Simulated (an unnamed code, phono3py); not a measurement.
# CsBr (Pm-3m): solver, mesh and scattering choices in phono3py, part 3 of 5

The second- and third-order constants of CsBr come from an earlier supercell run; what does phono3py make of them?

phono3py 4.10.0; DFT LDA, scalar-relativistic, plane waves, PAW; phono3py on the unnamed code's force constants.

So far, κ at 300 K (W/m/K): step 2 (relaxation-time solution) 1.82; step 10 (q-mesh of the transport sums 17×17×17) 1.82; step 11 (q-mesh of the transport sums 23×23×23) 1.74; step 13 (boundary mean free path 0.03 micrometre) 0.973; step 14 (boundary mean free path 0.1 micrometre) 1.22.

The database entry behind the starting cell differs from later determinations by our own check (0.1 to 0.3 % short, probably kX units), so it need not match the best structure at ambient conditions.

## 15. Direct solution of the linearised equation, third order supercell 3×3×3, supercell 6×6×6

Solving the linearised equation directly keeps the heat that normal processes pass on between modes; it is dearer, so the mesh may be smaller.

Input file phono3py.yaml:

```yaml
phono3py:
  version: "4.10.0"
  frequency_unit_conversion_factor: 15.633302
  symmetry_tolerance: 1.00000e-05

physical_unit:
  atomic_mass: "AMU"
  length: "angstrom"

space_group:
  type: "Pm-3m"
  number: 221
  Hall_symbol: "-P 4 2 3"

primitive_matrix:
- [  1.000000000000000,  0.000000000000000,  0.000000000000000 ]
- [  0.000000000000000,  1.000000000000000,  0.000000000000000 ]
- [  0.000000000000000,  0.000000000000000,  1.000000000000000 ]

supercell_matrix:
- [   3,   0,   0 ]
- [   0,   3,   0 ]
- [   0,   0,   3 ]

# [primitive_cell block left out]
unit_cell:
  lattice:
  - [     4.139019769900000,     0.000000000000000,     0.000000000000000 ] # a
  - [     0.000000000000000,     4.139019769900000,     0.000000000000000 ] # b
  - [     0.000000000000000,     0.000000000000000,     4.139019769900000 ] # c
  points:
  - symbol: Cs # 1
    coordinates: [  0.000000000000000,  0.000000000000000,  0.000000000000000 ]
    mass: 132.905452
    reduced_to: 1
  - symbol: Br # 2
    coordinates: [  0.500000000000000,  0.500000000000000,  0.500000000000000 ]
    mass: 79.904000
    reduced_to: 2

# [supercell block left out]
phonon_supercell_matrix:
- [   6,   0,   0 ]
- [   0,   6,   0 ]
- [   0,   0,   6 ]

# [phonon_primitive_cell block left out]
# [phonon_supercell block left out]
nac:
  born_effective_charge:
  - # 1 (Cs)
    - [  1.331131348689770,  0.000000000000000,  0.000000000000000 ]
    - [  0.000000000000000,  1.331131348689770,  0.000000000000000 ]
    - [  0.000000000000000,  0.000000000000000,  1.331131348689770 ]
  - # 2 (Br)
    - [ -1.331131348689770,  0.000000000000000,  0.000000000000000 ]
    - [  0.000000000000000, -1.331131348689770,  0.000000000000000 ]
    - [  0.000000000000000,  0.000000000000000, -1.331131348689770 ]
  dielectric_constant:
    - [  3.380489665625677,  0.000000000000000,  0.000000000000000 ]
    - [  0.000000000000000,  3.380489665625677,  0.000000000000000 ]
    - [  0.000000000000000,  0.000000000000000,  3.380489665625676 ]
  unit_conversion_factor: 14.399645
```

Started as:

```sh
$ phono3py phono3py.yaml --mesh 15 15 15 --lbte --isotope --ts 100 300
```

Log:

```text
[banner, memory and clock lines left out]
Rust backend (phonors) using rayon (8 threads).
Running in phono3py.load mode.
Spglib version 2.8.0
----------------------------- General settings -----------------------------
Run mode: conductivity-LBTE
HDF5 data compression filter: gzip
Crystal structure was read from "phono3py.yaml".
Supercell (dim): [3 3 3]
Phonon supercell (dim-fc2): [6 6 6]
Primitive matrix:
  [1. 0. 0.]
  [0. 1. 0.]
  [0. 0. 1.]
Spacegroup: Pm-3m (221)
Use -v option to watch primitive cell, unit cell, and supercell structures.
NAC parameters were read from "phono3py.yaml".
fc3 was read from "fc3.hdf5".
fc2 was read from "fc2.hdf5".
----------------------------- Force constants ------------------------------
Max drift of fc3: 0.00000000 (yzz) 0.00000000 (yzz) 0.00000000 (yzz)
Max drift of fc2: 0.00000000 (yy) 0.00000000 (yy)
--------------------------- Calculation settings ---------------------------
Non-analytical term correction (NAC): True
NAC unit conversion factor:  14.39964
BZ integration: Tetrahedron-method
Temperatures: 100.0  300.0
Cutoff frequency: 0.01
Mesh sampling: [ 15 15 15 ]
Generating grid system ... [ 15 15 15 ]
fc3-r2q-transformation over three atoms: True
--------------------------- Phonon calculations ----------------------------
  PRB 50, 13035(R) (1994), PRB 55, 10355 (1997)
  G-cutoff distance: 1.00, Number of G-points: 305, Lambda: 0.19
Running harmonic phonon calculations...
------------------- Lattice thermal conductivity (LBTE) -------------------
Running heat capacity calculations...
Running velocity calculations...
Running isotope scattering calculations with tetrahedron method...
======================= Grid point 0 (1/120) =======================
q-point: ( 0.00  0.00  0.00)
Boundary mean free path (millimeter): 1000.000
Mass variance parameters: 0.00e+00 1.56e-04
Number of triplets: 120
Frequency     group velocity (x, y, z)     |gv|
  -0.000   (   0.000    0.000    0.000)    0.000
   0.000   (   0.000    0.000    0.000)    0.000
   0.000   (   0.000    0.000    0.000)    0.000
   2.450   (   0.000    0.000    0.000)    0.000
   2.450   (   0.000    0.000    0.000)    0.000
   2.450   (   0.000    0.000    0.000)    0.000
======================= Grid point 1 (2/120) =======================
q-point: ( 0.07  0.00  0.00)
Boundary mean free path (millimeter): 1000.000
Mass variance parameters: 0.00e+00 1.56e-04
Number of triplets: 288
Frequency     group velocity (x, y, z)     |gv|
   0.254   (  15.674    0.000    0.000)   15.674
   0.254   (  15.674    0.000    0.000)   15.674
   0.435   (  26.740    0.000    0.000)   26.740
   2.439   (  -1.275    0.000    0.000)    1.275
   2.439   (  -1.275    0.000    0.000)    1.275
   3.531   (  -1.504    0.000    0.000)    1.504
[117 grid points left out]
======================= Grid point 1687 (120/120) =======================
q-point: ( 0.47  0.47  0.47)
Boundary mean free path (millimeter): 1000.000
Mass variance parameters: 0.00e+00 1.56e-04
Number of triplets: 344
Frequency     group velocity (x, y, z)     |gv|
   1.854   (   1.868    1.868    1.868)    3.235
   1.868   (   0.765    0.765    0.765)    1.325
   1.868   (   0.765    0.765    0.765)    1.325
   2.602   (   0.147    0.147    0.147)    0.254
   2.602   (   0.147    0.147    0.147)    0.254
   2.609   (  -0.386   -0.386   -0.386)    0.668
=================== End of collection of collisions ===================
- Collision matrix shape (1, 2, 120, 6, 3, 120, 6, 3)
- Averaging collision matrix elements by phonon degeneracy [0.090s]
- Making collision matrix symmetric (Rust) [0.009s]
Diagonalize by scipy.linalg.lapack.dsyev sum=1.8e+01 d=-3.6e-15 [26.920s]
Pinv by ignoring 678/2160 dims under abs(eig)<1.0e-08 (np.dot) [0.016s]
----------- Thermal conductivity (W/m-k) with tetrahedron method -----------
#  T(K)        xx         yy         zz         yz         xz         xy
  100.0       5.729      5.729      5.729     -0.000      0.000     -0.000
  (RTA)       5.500      5.500      5.500      0.000     -0.000      0.000
Diagonalize by scipy.linalg.lapack.dsyev sum=5.4e+01 d=7.1e-15 [19.025s]
Pinv by ignoring 678/2160 dims under abs(eig)<1.0e-08 (np.dot) [0.013s]
#  T(K)        xx         yy         zz         yz         xz         xy
  300.0       1.896      1.896      1.896      0.000     -0.000      0.000
  (RTA)       1.819      1.819      1.819      0.000     -0.000      0.000
Thermal conductivity related properties were written into
"kappa-m151515.hdf5".
Eigenvalues of collision matrix were written into "coleigs-m151515.hdf5"
Summary of calculation was written in "phono3py.yaml".
```

Elapsed: 64 s, on 8 threads of Intel Xeon at 2.70GHz, shared host; peak memory 0.25 GiB; 2.1 min of CPU time.

Numbers from this step:

```
κ at 300 K            : 1.896 W/m/K
κ xx, yy, zz at 300 K : 1.896, 1.896, 1.896 W/m/K
```

W/m/K. Kappa, by row:

| T (K) | xx | yy | zz | yz | xz | xy | RTA mean |
| --- | --- | --- | --- | --- | --- | --- | --- |
| 100 | 5.729 | 5.729 | 5.729 | 0 | 0 | 0 | 5.5 |
| 300 | 1.896 | 1.896 | 1.896 | 0 | 0 | 0 | 1.819 |

κ at 300 K goes from 1.82 in the base run to 1.90 W/(m K).

## 16. Adding coherences, third order supercell 3×3×3, supercell 6×6×6

Close branches can carry heat by tunnelling between them, which the particle picture leaves out.

phono3py.yaml is that of step 15.

Started as:

```sh
$ phono3py phono3py.yaml --mesh 15 15 15 --br --isotope --tt smm19 --ts 100 150 200 300 400 500
```

Log:

```text
[banner, memory and clock lines left out]
Rust backend (phonors) using rayon (8 threads).
Running in phono3py.load mode.
Spglib version 2.8.0
----------------------------- General settings -----------------------------
Run mode: conductivity-RTA
HDF5 data compression filter: gzip
Crystal structure was read from "phono3py.yaml".
Supercell (dim): [3 3 3]
Phonon supercell (dim-fc2): [6 6 6]
Primitive matrix:
  [1. 0. 0.]
  [0. 1. 0.]
  [0. 0. 1.]
Spacegroup: Pm-3m (221)
Use -v option to watch primitive cell, unit cell, and supercell structures.
NAC parameters were read from "phono3py.yaml".
fc3 was read from "fc3.hdf5".
fc2 was read from "fc2.hdf5".
----------------------------- Force constants ------------------------------
Max drift of fc3: 0.00000000 (yzz) 0.00000000 (yzz) 0.00000000 (yzz)
Max drift of fc2: 0.00000000 (yy) 0.00000000 (yy)
--------------------------- Calculation settings ---------------------------
Non-analytical term correction (NAC): True
NAC unit conversion factor:  14.39964
BZ integration: Tetrahedron-method
Temperature:  100.0  150.0  200.0  300.0  400.0 ... 500.0
Cutoff frequency: 0.01
Mesh sampling: [ 15 15 15 ]
Generating grid system ... [ 15 15 15 ]
fc3-r2q-transformation over three atoms: True
Optional transport type: SMM19
--------------------------- Phonon calculations ----------------------------
  PRB 50, 13035(R) (1994), PRB 55, 10355 (1997)
  G-cutoff distance: 1.00, Number of G-points: 305, Lambda: 0.19
Running harmonic phonon calculations...
-------------------- Lattice thermal conductivity (RTA) --------------------
Running heat capacity calculations...
Running velocity calculations...
Running isotope scattering calculations with tetrahedron method...
======================= Grid point 0 (1/120) =======================
q-point: ( 0.00  0.00  0.00)
Boundary mean free path (millimeter): 1000.000
Mass variance parameters: 0.00e+00 1.56e-04
Number of triplets: 120
Frequency     group velocity (x, y, z)     |gv|
  -0.000   (   0.000    0.000    0.000)    0.000
   0.000   (   0.000    0.000    0.000)    0.000
   0.000   (   0.000    0.000    0.000)    0.000
   2.450   (   0.000    0.000    0.000)    0.000
   2.450   (   0.000    0.000    0.000)    0.000
   2.450   (   0.000    0.000    0.000)    0.000
======================= Grid point 1 (2/120) =======================
q-point: ( 0.07  0.00  0.00)
Boundary mean free path (millimeter): 1000.000
Mass variance parameters: 0.00e+00 1.56e-04
Number of triplets: 288
Frequency     group velocity (x, y, z)     |gv|
   0.254   (  15.674    0.000    0.000)   15.674
   0.254   (  15.674    0.000    0.000)   15.674
   0.435   (  26.740    0.000    0.000)   26.740
   2.439   (  -1.275    0.000    0.000)    1.275
   2.439   (  -1.275    0.000    0.000)    1.275
   3.531   (  -1.504    0.000    0.000)    1.504
[117 grid points left out]
======================= Grid point 1687 (120/120) =======================
q-point: ( 0.47  0.47  0.47)
Boundary mean free path (millimeter): 1000.000
Mass variance parameters: 0.00e+00 1.56e-04
Number of triplets: 344
Frequency     group velocity (x, y, z)     |gv|
   1.854   (   1.868    1.868    1.868)    3.235
   1.868   (   0.765    0.765    0.765)    1.325
   1.868   (   0.765    0.765    0.765)    1.325
   2.602   (   0.147    0.147    0.147)    0.254
   2.602   (   0.147    0.147    0.147)    0.254
   2.609   (  -0.386   -0.386   -0.386)    0.668
=================== End of collection of collisions ===================
----------- Thermal conductivity (W/m-k) with tetrahedron method -----------
#          T(K)        xx         yy         zz         yz         xz         xy
K_intra   100.0       5.500      5.500      5.500     -0.000     -0.000      0.000
K_intra   150.0       3.646      3.646      3.646     -0.000     -0.000      0.000
K_intra   200.0       2.730      2.730      2.730     -0.000     -0.000      0.000
K_intra   300.0       1.819      1.819      1.819     -0.000     -0.000      0.000
K_intra   400.0       1.365      1.365      1.365     -0.000     -0.000      0.000
K_intra   500.0       1.092      1.092      1.092     -0.000     -0.000      0.000

K_inter   100.0       0.025      0.025      0.025      0.000     -0.000      0.000
K_inter   150.0       0.029      0.029      0.029      0.000     -0.000      0.000
K_inter   200.0       0.032      0.032      0.032      0.000     -0.000      0.000
K_inter   300.0       0.036      0.036      0.036      0.000     -0.000      0.000
K_inter   400.0       0.039      0.039      0.039      0.000     -0.000      0.000
K_inter   500.0       0.042      0.042      0.042      0.000     -0.000      0.000

K_TOT     100.0       5.525      5.525      5.525     -0.000     -0.000      0.000
K_TOT     150.0       3.675      3.675      3.675     -0.000     -0.000      0.000
K_TOT     200.0       2.762      2.762      2.762     -0.000     -0.000      0.000
K_TOT     300.0       1.855      1.855      1.855     -0.000     -0.000      0.000
K_TOT     400.0       1.404      1.404      1.404     -0.000     -0.000      0.000
K_TOT     500.0       1.134      1.134      1.134     -0.000     -0.000      0.000

Thermal conductivity related properties were written into
"kappa-m151515.hdf5".
Summary of calculation was written in "phono3py.yaml".
```

It took 17 s on 8 threads; peak memory 0.25 GiB; 77 s of CPU time.

Numbers from this step:

```yaml
kappa_at_300_k: 1.855 W/m/K
kappa_xx_yy_zz_at_300_k: 1.855, 1.855, 1.855 W/m/K
```

W/m/K. Kappa, by row:

| T (K) | xx | yy | zz | yz | xz | xy | intra mean | inter mean |
| --- | --- | --- | --- | --- | --- | --- | --- | --- |
| 100 | 5.525 | 5.525 | 5.525 | 0 | 0 | 0 | 5.5 | 0.02504 |
| 150 | 3.675 | 3.675 | 3.675 | 0 | 0 | 0 | 3.646 | 0.02908 |
| 200 | 2.762 | 2.762 | 2.762 | 0 | 0 | 0 | 2.73 | 0.03192 |
| 300 | 1.855 | 1.855 | 1.855 | 0 | 0 | 0 | 1.819 | 0.03607 |
| 400 | 1.404 | 1.404 | 1.404 | 0 | 0 | 0 | 1.365 | 0.03929 |
| 500 | 1.134 | 1.134 | 1.134 | 0 | 0 | 0 | 1.092 | 0.04207 |

κ at 300 K goes from 1.82 in the base run to 1.85 W/(m K).

## 17. Gaussian smearing, third order supercell 3×3×3, supercell 6×6×6

A Gaussian replaces the tetrahedron method for energy conservation; its width must match the mesh.

phono3py.yaml is that of step 16.

Started as:

```sh
$ phono3py phono3py.yaml --mesh 15 15 15 --br --isotope --sigma 0.03 --ts 100 300
```

Log:

```text
[banner, memory and clock lines left out]
Rust backend (phonors) using rayon (8 threads).
Running in phono3py.load mode.
Spglib version 2.8.0
----------------------------- General settings -----------------------------
Run mode: conductivity-RTA
HDF5 data compression filter: gzip
Crystal structure was read from "phono3py.yaml".
Supercell (dim): [3 3 3]
Phonon supercell (dim-fc2): [6 6 6]
Primitive matrix:
  [1. 0. 0.]
  [0. 1. 0.]
  [0. 0. 1.]
Spacegroup: Pm-3m (221)
Use -v option to watch primitive cell, unit cell, and supercell structures.
NAC parameters were read from "phono3py.yaml".
fc3 was read from "fc3.hdf5".
fc2 was read from "fc2.hdf5".
----------------------------- Force constants ------------------------------
Max drift of fc3: 0.00000000 (yzz) 0.00000000 (yzz) 0.00000000 (yzz)
Max drift of fc2: 0.00000000 (yy) 0.00000000 (yy)
--------------------------- Calculation settings ---------------------------
Non-analytical term correction (NAC): True
NAC unit conversion factor:  14.39964
BZ integration: Smearing=0.03
Temperature:  100.0  300.0
Cutoff frequency: 0.01
Mesh sampling: [ 15 15 15 ]
Generating grid system ... [ 15 15 15 ]
fc3-r2q-transformation over three atoms: True
--------------------------- Phonon calculations ----------------------------
  PRB 50, 13035(R) (1994), PRB 55, 10355 (1997)
  G-cutoff distance: 1.00, Number of G-points: 305, Lambda: 0.19
Running harmonic phonon calculations...
-------------------- Lattice thermal conductivity (RTA) --------------------
Running heat capacity calculations...
Running velocity calculations...
Running isotope scattering calculations sigma=0.03...
======================= Grid point 0 (1/120) =======================
q-point: ( 0.00  0.00  0.00)
Boundary mean free path (millimeter): 1000.000
Mass variance parameters: 0.00e+00 1.56e-04
Number of triplets: 120
Frequency     group velocity (x, y, z)     |gv|
  -0.000   (   0.000    0.000    0.000)    0.000
   0.000   (   0.000    0.000    0.000)    0.000
   0.000   (   0.000    0.000    0.000)    0.000
   2.450   (   0.000    0.000    0.000)    0.000
   2.450   (   0.000    0.000    0.000)    0.000
   2.450   (   0.000    0.000    0.000)    0.000
======================= Grid point 1 (2/120) =======================
q-point: ( 0.07  0.00  0.00)
Boundary mean free path (millimeter): 1000.000
Mass variance parameters: 0.00e+00 1.56e-04
Number of triplets: 288
Frequency     group velocity (x, y, z)     |gv|
   0.254   (  15.674    0.000    0.000)   15.674
   0.254   (  15.674    0.000    0.000)   15.674
   0.435   (  26.740    0.000    0.000)   26.740
   2.439   (  -1.275    0.000    0.000)    1.275
   2.439   (  -1.275    0.000    0.000)    1.275
   3.531   (  -1.504    0.000    0.000)    1.504
[117 grid points left out]
======================= Grid point 1687 (120/120) =======================
q-point: ( 0.47  0.47  0.47)
Boundary mean free path (millimeter): 1000.000
Mass variance parameters: 0.00e+00 1.56e-04
Number of triplets: 344
Frequency     group velocity (x, y, z)     |gv|
   1.854   (   1.868    1.868    1.868)    3.235
   1.868   (   0.765    0.765    0.765)    1.325
   1.868   (   0.765    0.765    0.765)    1.325
   2.602   (   0.147    0.147    0.147)    0.254
   2.602   (   0.147    0.147    0.147)    0.254
   2.609   (  -0.386   -0.386   -0.386)    0.668
=================== End of collection of collisions ===================
----------- Thermal conductivity (W/m-k) for sigma=0.03 -----------
#  T(K)        xx         yy         zz         yz         xz         xy
  100.0       5.664      5.664      5.664      0.000     -0.000      0.000
  300.0       1.869      1.869      1.869      0.000     -0.000      0.000

Thermal conductivity related properties and sigma 0.03
were written into "kappa-m151515-s0.03.hdf5".
Summary of calculation was written in "phono3py.yaml".
```

Elapsed: 17 s, on 8 threads; peak memory 0.25 GiB.

Numbers from this step:

| Property | Result |
| --- | --- |
| κ at 300 K | 1.869 W/m/K |
| κ xx, yy, zz at 300 K | 1.869, 1.869, 1.869 W/m/K |

W/m/K. Kappa, by row:

| T (K) | xx | yy | zz | yz | xz | xy |
| --- | --- | --- | --- | --- | --- | --- |
| 100 | 5.664 | 5.664 | 5.664 | 0 | 0 | 0 |
| 300 | 1.869 | 1.869 | 1.869 | 0 | 0 | 0 |

With a width of 0.03 THz κ at 300 K is 1.87 W/(m K), +2.7 % from the tetrahedron value.

For the κ at 300 K, step 2 gave 1.82 W/m/K; this run, with delta function Gaussian and sigma 0.03 THz, gives 1.87 W/m/K (+3 %).

## 18. Gaussian smearing, third order supercell 3×3×3, supercell 6×6×6 (run 2)

A Gaussian replaces the tetrahedron method for energy conservation; its width must match the mesh.

phono3py.yaml is that of step 17.

Started as:

```sh
$ phono3py phono3py.yaml --mesh 15 15 15 --br --isotope --sigma 0.1 --ts 100 300
```

Log:

```text
[banner, memory and clock lines left out]
Rust backend (phonors) using rayon (8 threads).
Running in phono3py.load mode.
Spglib version 2.8.0
----------------------------- General settings -----------------------------
Run mode: conductivity-RTA
HDF5 data compression filter: gzip
Crystal structure was read from "phono3py.yaml".
Supercell (dim): [3 3 3]
Phonon supercell (dim-fc2): [6 6 6]
Primitive matrix:
  [1. 0. 0.]
  [0. 1. 0.]
  [0. 0. 1.]
Spacegroup: Pm-3m (221)
Use -v option to watch primitive cell, unit cell, and supercell structures.
[...]
Number of triplets: 344
Frequency     group velocity (x, y, z)     |gv|
[...]
2.602   (   0.147    0.147    0.147)    0.254
   2.609   (  -0.386   -0.386   -0.386)    0.668
=================== End of collection of collisions ===================
----------- Thermal conductivity (W/m-k) for sigma=0.1 -----------
#  T(K)        xx         yy         zz         yz         xz         xy
  100.0       4.925      4.925      4.925      0.000     -0.000      0.000
  300.0       1.634      1.634      1.634      0.000     -0.000      0.000

Thermal conductivity related properties and sigma 0.1
were written into "kappa-m151515-s0.1.hdf5".
Summary of calculation was written in "phono3py.yaml".
```

The job ended after 15 s (8 threads; peak memory 0.25 GiB; 68 s of CPU time).

This step gave:

```
κ at 300 K            : 1.634 W/m/K
κ xx, yy, zz at 300 K : 1.634, 1.634, 1.634 W/m/K
```

W/m/K. Kappa, by row:

| T (K) | xx | yy | zz | yz | xz | xy |
| --- | --- | --- | --- | --- | --- | --- |
| 100 | 4.925 | 4.925 | 4.925 | 0 | 0 | 0 |
| 300 | 1.634 | 1.634 | 1.634 | 0 | 0 | 0 |

With a width of 0.1 THz κ at 300 K is 1.63 W/(m K), -10.2 % from the tetrahedron value.

For the κ at 300 K, step 17 gave 1.87 W/m/K; this run, with sigma 0.1 THz, gives 1.63 W/m/K (-13 %).

(Part 3 of 5 ends here.)

[Logs are printed without paths, hosts, clocks, repeated set-up lines and the standing remarks that a program may print on its own settings, such as how far it seeks lower states.]

[Hosts, paths, dates, database ids (printed as entryN), source tags and the programs' standing remarks are cut or masked in the printed files.]

[A step with changed settings may run another functional than the one named; its input shows which.]
